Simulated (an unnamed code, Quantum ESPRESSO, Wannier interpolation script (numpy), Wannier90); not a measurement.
# Do two codes agree on the Hall response of MoW?, part 2 of 2

The same cell of MoW goes through two programs. Which numbers are robust?

unnamed code, and Quantum ESPRESSO with Wannier90; PBE, plane waves, spinors with spin–orbit coupling; Wannier interpolation.

So far. Step 4 (Sums over the zone): On the meshes from coarse to fine the spin Hall component z:xy at 300 K reads -405, -447 and -466 (hbar/e) S/cm. The last step changes it by about 4 %. Step 5 (The state with spin–orbit coupling, Quantum ESPRESSO): The run, held to time reversal, converged; its Fermi energy lies at 21.74 eV on this program's zero.

### Step 9. Interpolation on dense meshes

Level of this step: Wannier interpolation of PBE plane-wave DFT on spinors with spin-orbit coupling, PseudoDojo norm-conserving fully relativistic potentials; rigid bands, intrinsic parts (Wannier interpolation script (numpy)).

The same sums are made on Wannier90's model.

A script takes Wannier90's subspace and gauge as they are, with no iterations of its own, and reads the exact spin matrices. Pairs of states closer than 0.02 eV are damped in the spin and orbital sums (the key broadening serves the optics alone). Meshes are rounded to multiples of the Wannier mesh, and the results are averaged over the point group, which imposes its zeros and equalities. The key l_leaves_out drops the listed p shells from the orbital operator. 

berry.in

```
seed = w
model = wannier90
reduce_mesh = true
fermi_energy = 21.74364
temperature = 300
threads = 4
electrons = 12
meshes = 20 20 12  45 45 27  70 70 42
outer_window = 13.03 63.23
frozen_window = 13.03 24.74
l_leaves_out = 2 5  # p shells of the metals
broadening = 0.05
```

Started as:

```
$ python berry.py berry.in
```

Output:

```text
Wannier interpolation of Berry-phase quantities

 bands 74, functions 36, k-points 75 (5 5 3), neighbours 8
 states in the outer window: 68 to 72; frozen: 16 to 22
 subspace: Omega_I = 32.5784 A^2 [...]; least singular value of the projections 4.69e-02; [...]; share on the trial orbitals 0.9727
 total spread 38.6031 A^2
   n      centre (A)                     spread (A^2)
   1   -0.8087    0.0000    0.0000     1.1393
   2    0.0000    0.5569    0.5681     1.1633
   3    0.0000   -0.5561    0.5688     1.1633
   4   -0.0001    0.5569   -0.5680     1.1633
   5    0.8087    0.0000   -0.0001     1.1394
   6    0.8087    0.0000    0.0000     1.1393
[...]
sums are averaged over 16 operations of the point group (8 with time reversal)
 Fermi level of the model for 12 electrons at 300 K: 21.8320 eV (+88 meV from the typed one)
 model ready after 6 s

 anomalous Hall conductivity at the Fermi level (S/cm)
   mesh            T = 0: yz          zx          xy    |  T: yz          zx          xy       seconds   points summed
   20   20   12          0.0         0.0         0.0  |         0.0         0.0         0.0       3.9      4800
   45   45   27          0.0         0.0         0.0  |         0.0         0.0         0.0       7.3      9375
   70   70   42          0.0         0.0         0.0  |         0.0         0.0         0.0      26.1     34200
 mesh 20 20 12: spin Hall z:xy x:yz y:zx    -438.2    -602.8    -448.3; orbital    4644.7    4520.3    4650.4; Nernst   0.000   0.000   0.000
 mesh 45 45 27: spin Hall z:xy x:yz y:zx    -468.5    -563.4    -476.3; orbital    4649.4    4533.8    4509.6; Nernst   0.000   0.000   0.000
 mesh 70 70 42: spin Hall z:xy x:yz y:zx    -493.7    -567.7    -448.4; orbital    4641.0    4531.3    4534.0; Nernst   0.000   0.000   0.000
 largest part removed by the averaging on the shifted mesh 20 20 12 (noise of model and mesh): ahc 2, shc 27, ohc 182

 at the Fermi level, T = 300 K: states below 12.004, density of states 0.981 /eV a cell
[...]
plasma energies xx yy zz (eV):    7.627    7.698    7.369
[...]
spin Hall conductivity ((hbar/e) S/cm); rows current, columns field
   x         0.0        0.0        0.0
             0.0        0.0     -567.7
             0.0      482.5        0.0
   y         0.0        0.0      501.9
             0.0        0.0        0.0
          -448.4        0.0        0.0
   z         0.0     -493.7        0.0
           520.4        0.0        0.0
             0.0        0.0        0.0
 orbital (atom-centred) Hall conductivity ((hbar/e) S/cm); rows current, columns field
   x         0.0        0.0        0.0
             0.0        0.0     4531.3
             0.0    -4523.3        0.0
   y         0.0        0.0    -4492.3
             0.0        0.0        0.0
          4534.0        0.0        0.0
   z         0.0     4641.0        0.0
         -4555.0        0.0        0.0
             0.0        0.0        0.0
[...]
done after 44 s
```

Elapsed: 44 s, on 4 threads of Arm Neoverse V1, shared host; peak memory 0.46 GiB.

Counting electrons on the dense mesh moves the Fermi energy by +88 meV from the typed one; the mesh and smearing of the self-consistent run and the miss of the model all enter. All sums of the script use the moved value.

The model follows the run's bands within 1.5 eV of the Fermi energy to 35 meV r.m.s. and 158 meV at worst, inside the 50 and 400 meV that were set as limits.

On the meshes from coarse to fine the spin Hall component z:xy at 300 K reads -438, -468 and -494 (hbar/e) S/cm. The last step changes it by about 5 %, in the same direction as the step before and not much less, so it is still drifting.

### Step 10. The two chains compared

Potentials: PAW in the unnamed code, norm-conserving in Quantum ESPRESSO. Cutoffs 420 and 925.2 eV, self-consistent meshes 8×8×5 and 8×8×5, smearing 0.05 and 0.05 eV.

```tsv
quantity	unnamed code	Quantum ESPRESSO
spin Hall conductivity ((hbar/e) S/cm)	-466	-494
miss along the path near the Fermi energy, r.m.s. (eV)	0.03815	0.0353
```

The runs together, line x:yz. Spin Hall conductivity, x:yz against shift of the Fermi energy, zero at the neutral filling; values in (hbar/e) S/cm:

```tsv
shift of the Fermi energy (eV)	unnamed code	Quantum ESPRESSO
-1.50	-460	-451
-1.40	-474	-492
-1.35	-493	-509
-1.25	-559	-565
-1.20	-599	-601
-1.10	-659	-660
-1.00	-694	-694
-0.95	-701	-699
-0.85	-693	-687
-0.75	-691	-685
-0.70	-699	-690
-0.60	-713	-720
-0.55	-695	-706
-0.45	-655	-664
-0.35	-634	-646
-0.30	-625	-637
-0.20	-598	-611
-0.10	-576	-587
-0.05	-567	-578
0.00	-555	-568
0.05	-543	-558
0.10	-543	-560
0.20	-549	-573
0.30	-514	-551
0.35	-496	-532
0.45	-463	-490
0.55	-417	-443
0.60	-396	-420
0.70	-376	-395
0.75	-363	-380
0.85	-352	-359
0.95	-356	-363
1.00	-351	-360
1.10	-341	-345
1.20	-334	-325
1.25	-311	-296
1.35	-235	-206
1.40	-180	-139
1.50	-10.1	14.5
```

### Step 11. By hand

The volume an atom is 15.83 Å³, and its cube root, d = 2.51 Å, serves as a length scale. One conductance quantum over that length gives (e²/h)/d = 3.874×10⁻⁵ S / 2.51×10⁻⁸ cm = 1543 S/cm. The computed -494 (ħ/e) × S/cm is -0.32 of that. For a sample with a resistivity of 50 μΩ cm (σ = 2×10⁴ S/cm, a value assumed for the example) the spin Hall angle, θ = (2e/ħ) σ_s/σ, would be 2 × -494/20000 = -4.9 %; authors who leave out the factor 2 quote half of that.

### Step 12. Results

| Quantity | Value |
| --- | --- |
| spin Hall conductivity, the unnamed code | -466 (hbar/e) S/cm |
| spin Hall conductivity, Quantum ESPRESSO | -494 (hbar/e) S/cm |

The spin Hall conductivities, -466 and -494, differ by 5.7 % of the larger, about the size of the last mesh step (25). Along the transition series the intrinsic spin Hall conductivity tends to be negative up to about seven s and d electrons an atom and positive beyond, following the sign of L·S. This crystal has 6, and its sign follows the trend. Over the scan the two curves (x:yz) lie furthest apart at a shift of 1.45 eV (-101 against -53.9), which is 6.5 % of the larger curve's peak. Both models are summed by one script on like meshes, so this tests the states and the Wannier functions, not the sum. The spin operators differ too: projected for the unnamed code, exact for Quantum ESPRESSO. The orbital Hall values in the logs, 4397 and 4641, use the same shells but different trial orbitals. Only the intrinsic part is computed; wherever there are carriers, scattering adds side-jump and skew parts of either sign. The cell comes from a database of computed structures and need not be a phase that has been made.

[Logs and program files are shortened in this print: banners, set-up blocks, solver, clock and traceback lines can be left out without a mark of their own.]

[Logs are printed without paths, hosts, clocks, repeated set-up lines and the standing remarks that a program may print on its own settings, such as how far it seeks lower states.]

[Hosts, paths, dates, database ids (printed as entryN), source tags and the programs' standing remarks are cut or masked in the printed files.]

[Where a cell is said to come from a database of computed structures, the database is the Materials Project.]

[Lattice constants of own cells that a recipe calls measured were typed without a cited source.]

[This study's Quantum ESPRESSO runs used version 7.5.]
